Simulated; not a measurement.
# Bands by layer and vacuum level of monolayer VClO, part 4 of 4

Wanted: the bands by layer, the work function or ionisation potential, and valence spectra of monolayer VClO.

DFT, PBEsol+U, plane-wave PAW, default files, scalar-relativistic.

So far, gap on the k-mesh (eV): step 3 (relaxing the atoms) 1.50.

## (4) Bands by layer (continued)

Regions along c: top from 11.4 to 16.7 Å, middle from 8.8 to 11.4 Å.

States with weight above 0.08 nearest the zero at X of the zone, within the window kept, -6.8 to 3.5 eV (levels that the program groups as degenerate share a row):

| E (eV) | weight, total | weight, top | weight, middle | spin |
| --- | --- | --- | --- | --- |
| -3.10 | 2.00 | 0.81 | 0.36 | up |
| -2.90 | 2.00 | 0.85 | 0.30 | down |
| -2.78 | 2.00 | 0.11 | 1.78 | up |
| -2.62 | 2.00 | 0.12 | 1.75 | down |
| -2.12 | 2.00 | 0.56 | 0.86 | up |
| -1.56 | 2.00 | 0.96 | 0.08 | down |
| -0.65 | 2.00 | 0.23 | 1.53 | up |
| -0.37 | 2.00 | 0.48 | 1.04 | up |
| 2.27 | 2.00 | 0.28 | 1.41 | up |
| 3.00 | 2.00 | 0.15 | 1.67 | up |

States with weight above 0.08 nearest the zero at Y of the zone, within the window kept, -6.8 to 3.5 eV (levels that the program groups as degenerate share a row):

| E (eV) | weight, total | weight, top | weight, middle | spin |
| --- | --- | --- | --- | --- |
| -3.31 | 2.00 | 0.91 | 0.17 | up |
| -3.17 | 2.00 | 0.93 | 0.14 | down |
| -2.25 | 2.00 | 0.73 | 0.53 | up |
| -2.19 | 2.00 | 0.82 | 0.34 | up |
| -2.04 | 2.00 | 0.63 | 0.74 | down |
| -1.89 | 2.00 | 0.88 | 0.24 | down |
| -1.23 | 2.00 | 0.24 | 1.49 | up |
| -0.26 | 2.00 | 0.14 | 1.71 | up |
| 2.04 | 2.00 | 0.26 | 1.45 | up |
| 3.04 | 2.00 | 0.28 | 1.42 | down |

States with weight above 0.08 nearest the zero at S of the zone, within the window kept, -6.8 to 3.5 eV (levels that the program groups as degenerate share a row):

| E (eV) | weight, total | weight, top | weight, middle | spin |
| --- | --- | --- | --- | --- |
| -3.35 | 2.00 | 0.21 | 1.57 | down |
| -2.93 | 2.00 | 0.74 | 0.51 | up |
| -2.73 | 2.00 | 0.74 | 0.50 | down |
| -2.38 | 2.00 | 0.79 | 0.42 | up |
| -2.30 | 2.00 | 0.82 | 0.35 | down |
| -0.81 | 2.00 | 0.22 | 1.53 | up |
| 0.00 | 2.00 | 0.17 | 1.66 | up |
| 1.51 | 2.00 | 0.27 | 1.43 | up |
| 2.71 | 2.00 | 0.31 | 1.36 | down |
| 3.47 | 2.00 | 0.28 | 1.41 | up |

The largest force component on a free atom is 0.052 eV/Å, a little over the usual target of 0.03 eV/Å.

## (5) Before relaxation

The unrelaxed cell shows how much of the result comes from relaxation.

Input file input.yaml:

```yaml
crystal:
  lattice:
    - [3.3, 0.0, 0.0]
    - [0.0, 3.78, 0.0]
    - [0.0, 0.0, 20.187378]
  atoms:
    - { symbol: Cl, position: [0.5, 0.5, 0.628480727] }
    - { symbol: V, position: [0.0, 0.5, 0.544981968], spin: 2.0 }
    - { symbol: O, position: [0.0, 0.0, 0.517945768] }
    - { symbol: O, position: [0.5, 0.5, 0.482054232] }
    - { symbol: V, position: [0.5, 0.0, 0.455018032], spin: 2.0 }
    - { symbol: Cl, position: [0.0, 0.0, 0.371519273] }
magnetization:
  spin_polarized: true
kpoints:
  mp_grid: { grid: [8, 8, 1] }
scf:
  occupations: { method: fermi_dirac, width: 0.02 }
  n_extra_bands: 8
hamiltonian:
  xc: pbesol
  pseudopotentials: { kind: paw }
  hubbard: [{ species: V, l: d, u_eff: 3.25 }]
output:
  forces: true
  write_potential: true
  volumetric_format: []
  efg: { contact_densities: true }
  dos:
    projected: true
    de: 0.05
    e_range: [-30, 12]
    method: { smearing: { sigma: 0.12, scheme: gaussian } }
  eigenstates:
    kpoints:
      - [0.5, 0.0, 0.0]
      - [0.45833333, 0.0, 0.0]
      - [0.41666667, 0.0, 0.0]
      - [0.375, 0.0, 0.0]
      - [0.33333333, 0.0, 0.0]
      - [0.29166667, 0.0, 0.0]
      # [... 40 more points ...]
      - [0.5, 0.08333333, 0.0]
      - [0.5, 0.04166667, 0.0]
    e_range: [-8.0, 6.0]
    unfold:
      supercell_matrix: [[1, 0, 0], [0, 1, 0], [0, 0, 1]]
      layers:
        axis: 3
        edges: [0.173376, 0.436255, 0.563745, 0.564736, 0.826624]
```

Started as:

```bash
> dft run input.yaml --threads 4 --pin off --max-ram 12288MiB --backend cpu --events-out ev --progress --plain --runs-dir out
```

Numbers of over 12 decimals in the logs are rounded to 6 here.

The program printed:

```text
[...]
Crystal: 6 atoms, lattice volume = 251.817 Å³
Basis set: ecut = 420 eV, 4977 PW (Γ), exchange–correlation on 48×54×270 points (8 copies of the dense FFT grid, shifted against one another)
Bands: 34, of which v1, the nominal top of the filled ones, is band 26 counted from 1 (25 counted from 0)
Symmetry: 8 space group operations
[...]
k-points: 25 of 64
[...]
Starting moments: Σ|m| = 4 μB on 2 of 6 sites
[...]
SCF iter   1: F=—  HF=-9016.640581 eV  |F-HF|=—  |Δ(HF+E_count)|=         —  Δρ=3.90e-2 (↑3.90e-2 ↓3.68e-2)  dr2=1.47e1  dr2_m=3.14e-1  M=4.000 μB ∫|m|=4.369 μB  β_m=0.30  ethr=3.10e-3  ⟨swp⟩=9.8  Hψ=8623  notcnv=0
[...]
SCF iter  24: F=-9015.553135 eV  HF=-9015.553135 eV  |F-HF|=1.24e-8  |Δ(HF+E_count)|=   3.78e-9  Δρ=7.82e-7 (↑7.70e-7 ↓7.82e-7)  dr2=1.32e-8  dr2_m=9.79e-11  M=4.000 μB ∫|m|=4.195 μB  ethr=2.68e-12  ⟨swp⟩=5.6  Hψ=10001  notcnv=0
SCF 1 converged in 24 iterations: F = -9015.553135 eV  dr2 = 1.32e-8
[...]
Symmetry: 4 space group operations
[...]
SCF iter   4: F=-9015.553135 eV  HF=-9015.553135 eV  |F-HF|=1.02e-10  |Δ(HF+E_count)|=   1.27e-7  Δρ=1.55e-7 (↑1.55e-7 ↓1.31e-7)  dr2=1.44e-10  dr2_m=9.66e-12  M=4.000 μB ∫|m|=4.195 μB  ethr=1.92e-10  ⟨swp⟩=1.0  Hψ=3600  notcnv=0
[...]
k-points: 25 of 64 (time reversal used)
[...]
SCF iter   4: F=-9015.553135 eV  HF=-9015.553135 eV  |F-HF|=3.18e-9  |Δ(HF+E_count)|=   1.31e-7  Δρ=7.22e-7 (↑7.22e-7 ↓5.18e-7)  dr2=3.50e-9  dr2_m=6.02e-11  M=4.000 μB ∫|m|=4.195 μB  ethr=1.92e-10  ⟨swp⟩=1.0  Hψ=3600  notcnv=0
[...]
SCF converged after 24 iterations
[...]
Magnetization: 4.0000 μB (28.0000 up, 24.0000 down)
Absolute magnetization: 4.1949 μB (∫|ρ↑−ρ↓|, with the PAW one-centre terms)
[...]
Per-site moments (μB) at R_I (Å): [(-0.011746, 0.972995), (1.531536, 0.811482), (-0.016695, 0.811482), (-0.016695, 0.811482), (1.531536, 0.811482), (-0.011746, 0.972995)]
Free energy (F): -9015.553135 eV
[...]
Internal energy: -9015.553135 eV  (E = F + TS)
E sigma→0 (E₀):  -9015.553135 eV
Fermi energy:    -0.747508 eV
[...]
--- Forces (eV/Å), atoms counted from 1 ---
  atom   1  Cl     0.00000000     0.00000000     0.19119658
  atom   2  V      0.00000000     0.00000000    -0.00442548
  atom   3  O      0.00000000     0.00000000    -0.04212899
  atom   4  O      0.00000000     0.00000000     0.04212899
  atom   5  V      0.00000000     0.00000000     0.00442548
  atom   6  Cl     0.00000000     0.00000000    -0.19119658
  max |Σ_I F_I| component: 1.97e-31 eV/Å
[...]
atom   1  Cl V_zz =    -6.458875   η = 0.2048   by run symmetry: allowed
[...]
atom   2  V  V_zz =    -7.168511   η = 0.5037   by run symmetry: allowed
[...]
atom   3  O  V_zz =    +1.851451   η = 0.0154   by run symmetry: allowed
[...]
atom   4  O  V_zz =    +1.851451   η = 0.0154   by run symmetry: allowed
[...]
atom   5  V  V_zz =    -7.168511   η = 0.5037   by run symmetry: allowed
[...]
atom   6  Cl V_zz =    -6.458875   η = 0.2048   by run symmetry: allowed
[...]
--- Band table (eV; the first three rows and the last of 50) ---
  k-point 0 ↑: bands = [... 22 lower, -3.6004, -3.5247, -3.1078, -3.0819, -2.6770, -2.1138, 0.9926, 1.3420, ... 4 higher]
  k-point 1 ↑: bands = [... 22 lower, -3.7530, -3.6769, -3.1034, -2.6741, -2.5453, -2.0746, 0.6910, 0.9268, ... 4 higher]
  k-point 2 ↑: bands = [... 22 lower, -3.7827, -3.7450, -3.0879, -2.2406, -2.1332, -2.1184, 0.4140, 0.6242, ... 4 higher]
  k-point 24 ↓: bands = [... 22 lower, -3.8322, -3.8322, 1.2219, 1.2219, 2.6948, 2.6948, 3.1229, 3.1229, ... 4 higher]
Occupation matrices written to <dir>
```

The job ended after 48 s (4 threads of Intel Xeon Platinum 8488C (Sapphire Rapids), shared host; peak memory 1.5 GiB; 3.1 min of CPU time).

This step gave:

```yaml
free_energy: -9015.5531 eV
fermi_energy: -0.7475 eV
absolute_magnetization: 4.195 μB
site_moments: -0.01175, 1.532, -0.01669, -0.01669, 1.532, -0.01175 μB
gap_on_the_k_mesh: 1.477 eV
ionisation_potential_upper_face: 6.525 eV
upper_vacuum_level_less_the_lowest_empty_level_kohn_sham_affinity: 5.048 eV
ionisation_potential_lower_face: 6.525 eV
```

A(k,E), total, spin up over k along the path and E. Zero: valence-band maximum.

Values in eV⁻¹, 12 rows by 16 columns, each cell a mean:
```
3.2 3.4 3.6 3.6 2.8 1.9 1.4 0.8 1.3 2.1 2.1 1.9 1.8 2.0 2.2 2.9
2.2 2.2 1.8 1.3 1.6 2.0 1.9 2.0 2.0 1.8 0.7 0.3 0.2 0.2 0.9 2.1
0.2 0.1 0.1 0.1 0.1 0.2 0.4 0.3 0.3 0.5 1.6 2.1 2.1 2.0 1.4 0.2
0.2 0.2 0.2 0.1 0.1 0.1 0.2 0.2 0.2 0.3 0.6 1.0 0.8 0.3 0.2 0.2
3.9 3.6 2.1 1.2 1.1 1.9 2.8 2.2 2.1 3.2 3.3 2.7 2.9 3.5 3.8 3.9
0.5 0.9 2.4 2.9 3.2 2.5 1.6 2.1 2.1 1.0 0.6 0.9 1.0 0.8 0.6 0.5
2.7 3.6 3.8 5.6 6.1 4.9 4.4 4.3 3.6 2.2 2.0 2.1 2.2 2.4 3.1 2.5
3.7 1.9 3.2 3.4 2.6 2.9 2.4 2.1 2.7 3.7 2.6 2.5 3.2 4.0 3.4 4.0
0.6 3.2 2.1 0.4 0.4 1.2 2.0 0.7 0.8 2.6 4.3 4.3 3.3 0.9 0.4 0.4
4.4 2.8 2.0 2.1 2.2 2.3 3.1 4.4 3.8 2.4 2.2 2.1 2.4 3.6 4.1 4.3
1.9 1.8 2.0 1.8 1.6 1.2 0.8 1.7 2.3 2.0 0.3 0.1 0.2 0.3 2.0 2.1
0.1 0.1 0.2 0.4 0.7 0.9 0.8 0.2 0.1 0.5 2.0 1.9 2.0 2.0 0.4 0.1
```
Columns: k along the path (Å⁻¹) from 0 to 3.57 (not evenly spaced); rows upwards: E (eV) from -6.97 to 3.48.

Peaks of A(k,E) at the labelled points: for each region the eleven nearest the zero at most, each over 6 % of that point's highest, and the highest may be left out; weight and spread sum the levels within three half widths or 0.3 eV, so near peaks share levels. Peaks of the spectral function, the first 40 of 122 rows:

| point | weight on | E (eV) | A (1/eV) | weight near the peak | rms spread of levels (eV) |
| --- | --- | --- | --- | --- | --- |
| X | total | -3.15 | 9.954 | 4 | 0.1 |
| X | total | -2.95 | 11.78 | 8 | 0.185 |
| X | total | -2.81 | 12.13 | 6 | 0.124 |
| X | total | -2.67 | 10.67 | 6 | 0.124 |
| X | total | -2.19 | 8.717 | 2 | 0 |
| X | total | -1.63 | 8.374 | 2 | 0 |
| X | total | -0.69 | 8.629 | 4 | 0.143 |
| X | total | -0.39 | 8.566 | 4 | 0.143 |
| X | total | 2.21 | 8.149 | 2 | 0 |
| X | total | 2.99 | 8.718 | 2 | 0 |
| X | total | 3.37 | 9.902 | 4 | 0.094 |
| X | top | -3.15 | 3.808 | 1.659 | 0.099 |
| X | top | -2.95 | 3.974 | 1.89 | 0.144 |
| X | top | -2.19 | 2.448 | 0.572 | 0 |
| X | top | -1.63 | 3.894 | 0.957 | 0 |
| X | top | -0.69 | 1.073 | 0.694 | 0.134 |
| X | top | -0.39 | 1.942 | 0.694 | 0.134 |
| X | top | 2.21 | 1.155 | 0.285 | 0 |
| X | top | 2.99 | 0.727 | 0.157 | 0 |
| X | top | 3.37 | 1.412 | 0.569 | 0.094 |
| X | middle | -3.15 | 2.291 | 0.664 | 0.099 |
| X | middle | -2.81 | 8.999 | 3.833 | 0.097 |
| X | middle | -2.67 | 8.635 | 3.833 | 0.097 |
| X | middle | -2.19 | 3.786 | 0.848 | 0 |
| X | middle | -0.69 | 6.399 | 2.583 | 0.141 |
| X | middle | -0.39 | 4.646 | 2.583 | 0.141 |
| X | middle | 2.21 | 5.724 | 1.402 | 0 |
| X | middle | 2.99 | 7.178 | 1.667 | 0 |
| X | middle | 3.37 | 6.947 | 2.812 | 0.094 |
| Γ | total | -3.19 | 5.384 | 4 | 0.124 |
| Γ | total | -2.91 | 11.14 | 4 | 0.124 |
| Γ | total | -2.57 | 6.715 | 4 | 0.118 |
| Γ | total | -2.13 | 22.7 | 10 | 0.099 |
| Γ | total | -1.61 | 12.24 | 3 | 0.022 |
| Γ | total | -1.21 | 4.821 | 1 | 0 |
| Γ | total | -0.63 | 4.277 | 1 | 0 |
| Γ | total | 2.47 | 4.514 | 1 | 0 |
| Γ | total | 2.83 | 5.536 | 2 | 0.078 |
| Γ | total | 2.97 | 5.761 | 2 | 0.078 |
| Γ | total | 3.49 | 12.37 | 6 | 0.123 |

Simulated valence spectra by photon energy, shown to 13 eV, since a deeper line would dwarf them at some energies; the 100 % can be that line's tail at the edge; this run's widths, added to any smearing of the DOS itself: Gaussian 0.15 eV, Lorentzian 0.05 eV plus 0.03 an eV of depth. Table of intensity by binding energy, zero at the valence-band maximum; values in % of the maximum within 13 eV:

| binding energy (eV) | 21.2 eV | 40.8 eV | 400 eV | 1486.7 eV | 5414.7 eV |
| --- | --- | --- | --- | --- | --- |
| -1.0 | 0.409 | 0.712 | 0.523 | 0.502 | 0.776 |
| -0.5 | 0.666 | 1.29 | 0.884 | 0.749 | 1.01 |
| 0.0 | 6.68 | 19.3 | 10.5 | 6.08 | 5.18 |
| 0.5 | 23.5 | 63.6 | 37.0 | 22.2 | 17.8 |
| 1.0 | 15.4 | 43.3 | 26.1 | 15.3 | 11.8 |
| 1.5 | 10.5 | 16.2 | 13.3 | 10.9 | 10.7 |
| 2.0 | 59.9 | 47.2 | 59.1 | 60.8 | 60.4 |
| 2.5 | 89.3 | 89.7 | 87.0 | 86.4 | 88.6 |
| 3.0 | 66.2 | 61.8 | 68.9 | 70.2 | 79.6 |
| 3.5 | 41.7 | 54.8 | 42.2 | 39.8 | 44.8 |
| 4.0 | 44.6 | 71.1 | 44.4 | 38.9 | 43.7 |
| 4.5 | 53.3 | 98.3 | 51.7 | 43.0 | 49.6 |
| 5.0 | 30.1 | 73.5 | 27.5 | 19.7 | 25.1 |
| 5.5 | 22.5 | 61.5 | 19.6 | 12.8 | 17.9 |
| 6.0 | 14.7 | 41.0 | 13.4 | 9.07 | 14.4 |
| 6.5 | 6.25 | 17.6 | 6.04 | 4.22 | 7.08 |
| 7.0 | 2.20 | 5.96 | 2.25 | 1.84 | 3.54 |
| 7.5 | 0.753 | 1.82 | 0.901 | 1.04 | 2.47 |
| 8.0 | 0.470 | 1.09 | 0.661 | 0.933 | 2.49 |
| 8.5 | 0.337 | 0.779 | 0.568 | 0.936 | 2.70 |
| 9.0 | 0.258 | 0.608 | 0.534 | 0.997 | 3.06 |
| 9.5 | 0.206 | 0.506 | 0.535 | 1.11 | 3.56 |
| 10.0 | 0.169 | 0.445 | 0.566 | 1.28 | 4.27 |
| 10.5 | 0.141 | 0.412 | 0.630 | 1.54 | 5.26 |
| 11.0 | 0.120 | 0.403 | 0.737 | 1.91 | 6.72 |
| 11.5 | - | 0.420 | 0.910 | 2.49 | 8.94 |
| 12.0 | - | 0.474 | 1.20 | 3.44 | 12.6 |
| 12.5 | - | 0.594 | 1.73 | 5.18 | 19.3 |

From the valence-band maximum. Table of planar mean, electrostatic potential by z:

| z (Å) | planar mean, electrostatic potential (eV) |
| --- | --- |
| 0.0 | 6.52 |
| 0.5 | 6.53 |
| 1.0 | 6.53 |
| 1.5 | 6.52 |
| 2.0 | 6.53 |
| 2.5 | 6.53 |
| 3.0 | 6.52 |
| 3.5 | 6.52 |
| 4.0 | 6.52 |
| 4.5 | 6.52 |
| 5.0 | 6.52 |
| 5.5 | 6.49 |
| 6.0 | 6.32 |
| 6.5 | 5.31 |
| 7.0 | 0.406 |
| 7.5 | -3.61 |
| 8.0 | -1.43 |
| 8.5 | -1.41 |
| 9.0 | -4.91 |
| 9.5 | -8.60 |
| 10.0 | -7.65 |
| 10.5 | -8.71 |
| 11.0 | -6.30 |
| 11.5 | -3.10 |
| 12.0 | -0.224 |
| 12.5 | -3.37 |
| 13.0 | -1.81 |
| 13.5 | 4.14 |
| 14.0 | 6.12 |
| 14.5 | 6.46 |
| 15.0 | 6.51 |
| 15.5 | 6.52 |
| 16.0 | 6.52 |
| 16.5 | 6.52 |
| 17.0 | 6.53 |
| 17.5 | 6.52 |
| 18.0 | 6.53 |
| 18.5 | 6.53 |
| 19.0 | 6.52 |
| 19.5 | 6.53 |
| 20.0 | 6.53 |

Spectra as before, but with a recipe of its own (widths, and in some runs the light), which changes peak heights and what is resolved: Gaussian 0.15 eV, Lorentzian 0.05 eV plus 0.03 times the binding energy, linear light, analyser at 30°, emission 0° from the normal, Fermi edge at 20 K; some photon energies differ too.

Levels are drawn here with a half width of 0.08 eV, so heights of A(k,E) don't compare between steps with other widths.

Side by side:

| quantity | this run | base run | difference |
| --- | --- | --- | --- |
| ionisation potential, upper face (eV) | 6.525 | 6.5906 | -0.0656 |
| upper vacuum level less the lowest empty level (Kohn–Sham affinity) (eV) | 5.0479 | 5.0938 | -0.0459 |
| gap on the k-mesh (eV) | 1.4772 | 1.4968 | -0.0197 |

One result that differs is the ionisation potential, upper face, 6.53 eV against 6.59 eV.

## (6) What came out

```yaml
ionisation_potential: 6.59 eV
electron_affinity_kohn_sham: 5.09 eV
```

In words: The valence top of monolayer VClO lies 6.59 eV below the vacuum and the lowest empty level 5.09 eV. At 21.2 eV the valence spectrum has its highest listed peaks within 10.8 eV at 2.3 eV (Cl 3p), 2.8 eV (Cl 3p), 3.8 eV (Cl 3p) and 4.4 eV (mixed, Cl 3p leading). At 1486.7 eV the valence spectrum has its highest listed peaks within 13 eV at 2.3 eV (Cl 3p), 2.8 eV (Cl 3p), 3.8 eV (Cl 3p) and 4.4 eV (Cl 3p), and the deeper Cl 3s line at 14.5 eV is higher still. The shell named is the one with most of the intensity, cross sections included, not always the one with most states there. In the main run, from 1486.7 eV towards hard X-rays the Cl 3s share grows by 29 points, as its cross section falls more slowly with photon energy than those of the shells it gains on. With the starting positions, the ionisation potential moves from 6.59 to 6.53 eV. The state is magnetic, reached from one typed start. The in-plane lattice is the parent's, not this functional's own, and band edges are sensitive to such strain. The metal moments are parallel here, while many such compounds order antiferromagnetically, which changes gaps and band edges. The affinity uses the Kohn–Sham gap, which is too small, so the true affinity is lower and the true ionisation potential usually higher.

[Logs are printed without paths, hosts, clocks, repeated set-up lines and the standing remarks that a program may print on its own settings, such as how far it seeks lower states.]

[Hosts, paths, dates, database ids (printed as entryN), source tags and the programs' standing remarks are cut or masked in the printed files.]

[Maps of the electrostatic potential energy from the program leave out the sawtooth potential of an applied field or a dipole correction, so their vacuum need not be flat; work functions include it.]
